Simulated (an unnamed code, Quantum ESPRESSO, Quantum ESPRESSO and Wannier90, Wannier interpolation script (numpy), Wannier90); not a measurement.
**Sb: spin Hall conductivity from Wannier functions**

Wanted: a Wannier model of Sb with spin–orbit coupling and its spin Hall conductivity.

Method: PBE, plane waves, spinors with spin–orbit coupling; Wannier interpolation, in Quantum ESPRESSO and Wannier90.

This is a report of a sequence of runs, with most program output left out.

## (1) Starting point

Symmetry: Pm-3m, No. 221, cubic system. Conventional cell: a = 3.160 Å, b = 3.160 Å, c = 3.160 Å, α = 90.00°, β = 90.00°, γ = 90.00°. Nearest to Sb lie 6 Sb at 3.16 Å.

The cell is taken from the Crystallography Open Database. This is not the structure that the element takes at ambient conditions.

## (2) SCF on spinors

Without spin–orbit coupling the spin Hall conductivity of a non-magnetic crystal vanishes, so the run uses two-component states. It also sets the energy scale for the windows of the Wannier step.

Contents of scf.in:

```
&control
  calculation = 'scf', prefix = 'w', outdir = './tmp', pseudo_dir = './pseudo'
/
&system
  ibrav = 0, nat = 1, ntyp = 1
  ecutwfc = 68
  occupations = 'smearing', smearing = 'fd', degauss = 0.003675
  nbnd = 21
  noncolin = .true., lspinorb = .true.
/
&electrons
  conv_thr = 1e-09, mixing_beta = 0.4, mixing_mode = 'plain', electron_maxstep = 100
/
CELL_PARAMETERS angstrom
 3.16000000 0.00000000 0.00000000
 0.00000000 3.16000000 0.00000000
 0.00000000 0.00000000 3.16000000
ATOMIC_SPECIES
 Sb 1.0 Sb.upf
ATOMIC_POSITIONS crystal
 Sb 0.00000000 0.00000000 0.00000000
K_POINTS automatic
 7 7 7 0 0 0
```

Started as:

```console
> OMP_NUM_THREADS=1 mpirun -n 2 pw.x -nk 2 -in scf.in > scf.out
```

It took 6.2 s on 2 MPI ranks of Arm Neoverse V2, shared host; 12 s of CPU time.

This step gave:

```yaml
fermi_energy: 9.391 eV
```

The run, held to time reversal, converged; its Fermi energy lies at 9.39 eV on this program's zero.

## (3) Reference path

A path that lies mostly off the mesh serves as the test of the interpolation.

Contents of bands.in:

```
&control
  calculation = 'bands', prefix = 'w', outdir = './tmp', pseudo_dir = './pseudo', verbosity = 'low'
/
&system
  ibrav = 0, nat = 1, ntyp = 1
  ecutwfc = 68
  occupations = 'smearing', smearing = 'fd', degauss = 0.003675
  nbnd = 21
  noncolin = .true., lspinorb = .true.
/
&electrons
  conv_thr = 1e-09, mixing_beta = 0.4, mixing_mode = 'plain', electron_maxstep = 100, diago_full_acc = .true.
/
CELL_PARAMETERS angstrom
 3.16000000 0.00000000 0.00000000
 0.00000000 3.16000000 0.00000000
 0.00000000 0.00000000 3.16000000
ATOMIC_SPECIES
 Sb 1.0 Sb.upf
ATOMIC_POSITIONS crystal
 Sb 0.00000000 0.00000000 0.00000000
K_POINTS crystal_b
6
 0.00000000 0.00000000 0.00000000 10
 0.00000000 0.50000000 0.00000000 10
 0.50000000 0.50000000 0.00000000 10
 0.00000000 0.00000000 0.00000000 10
 0.50000000 0.50000000 0.50000000 10
 0.00000000 0.50000000 0.00000000 10
```

Started as:

```console
> OMP_NUM_THREADS=1 mpirun -n 2 pw.x -nk 2 -in bands.in > bands.out
```

It took 14 s on 2 MPI ranks; 28 s of CPU time.

## (4) States on the Wannier mesh

This interface needs every point of a uniform mesh, without symmetry, and many empty states for the outer window.

Contents of nscf.in:

```
&control
  calculation = 'nscf', prefix = 'w', outdir = './tmp', pseudo_dir = './pseudo', verbosity = 'low'
/
&system
  ibrav = 0, nat = 1, ntyp = 1
  ecutwfc = 68
  occupations = 'smearing', smearing = 'fd', degauss = 0.003675
  nbnd = 24
  noncolin = .true., lspinorb = .true.
  nosym = .true., noinv = .true.
/
&electrons
  conv_thr = 1e-09, mixing_beta = 0.4, mixing_mode = 'plain', electron_maxstep = 100, diago_full_acc = .true.
/
CELL_PARAMETERS angstrom
 3.16000000 0.00000000 0.00000000
 0.00000000 3.16000000 0.00000000
 0.00000000 0.00000000 3.16000000
ATOMIC_SPECIES
 Sb 1.0 Sb.upf
ATOMIC_POSITIONS crystal
 Sb 0.00000000 0.00000000 0.00000000
K_POINTS crystal
64
 0.0000000000 0.0000000000 0.0000000000 0.01562500
 0.0000000000 0.0000000000 0.2500000000 0.01562500
 0.0000000000 0.0000000000 0.5000000000 0.01562500
 ... (the rest of the uniform mesh)
```

Started as:

```console
> OMP_NUM_THREADS=1 mpirun -n 2 pw.x -nk 2 -in nscf.in > nscf.out
```

Elapsed: 22 s, on 2 MPI ranks.

## (5) Overlaps, projections and spin matrices

Overlaps between neighbouring points give spreads and the position operator; the spin matrices serve the spin current.

Contents of pw2wan.in:

```
&inputpp
  outdir = './tmp', prefix = 'w', seedname = 'w'
  write_mmn = .true., write_amn = .true., write_spn = .true., spn_formatted = .true.
/
```

Started as:

```console
> OMP_NUM_THREADS=1 mpirun -n 2 pw2wannier90.x -in pw2wan.in > pw2wannier90.out
```

Run time: 5.8 s. Hardware: 2 MPI ranks.

## (6) Wannier90

The subspace is chosen for smoothness across the zone with the frozen states kept; with no localisation steps the functions are the projections of the trial orbitals on that subspace.

Contents of w.win:

```
num_wann = 8
num_bands = 14
exclude_bands = 1-10
dis_win_max = 14.52
dis_froz_max = 8.2
dis_num_iter = 100
dis_conv_tol = 1e-7
dis_mix_ratio = 0.8
num_iter = 0
conv_tol = 1e-6
conv_window = 4
num_print_cycles = 50
guiding_centres = true
spinors = true
spn_formatted = true
write_u_matrices = true
begin projections
f=0.000000,0.000000,0.000000:s;p
end projections
begin unit_cell_cart
ang
 3.16000000 0.00000000 0.00000000
 0.00000000 3.16000000 0.00000000
 0.00000000 0.00000000 3.16000000
end unit_cell_cart
begin atoms_frac
Sb 0.00000000 0.00000000 0.00000000
end atoms_frac
mp_grid = 4 4 4
begin kpoints
 0.0000000000 0.0000000000 0.0000000000
 0.0000000000 0.0000000000 0.2500000000
 0.0000000000 0.0000000000 0.5000000000
 ... (the rest of the uniform mesh)
end kpoints
```

Started as:

```console
> OMP_NUM_THREADS=1 mpirun -n 2 wannier90.x w > wannier90.out
```

The program refused the input before any cycle.

## (7) Results

```
Hall conductivities : none obtained
```

What this shows: No Hall value is taken from this chain: it ended before the sums over the zone.

[Logs and program files are shortened in this print: banners, set-up blocks, solver, clock and traceback lines can be left out without a mark of their own.]

[Logs are printed without paths, hosts, clocks, repeated set-up lines and the standing remarks that a program may print on its own settings, such as how far it seeks lower states.]

[Hosts, paths, dates, database ids (printed as entryN), source tags and the programs' standing remarks are cut or masked in the printed files.]

[Where a cell is said to come from a database of computed structures, the database is the Materials Project.]

[Lattice constants of own cells that a recipe calls measured were typed without a cited source.]

[This study's Quantum ESPRESSO runs used version 7.5.]
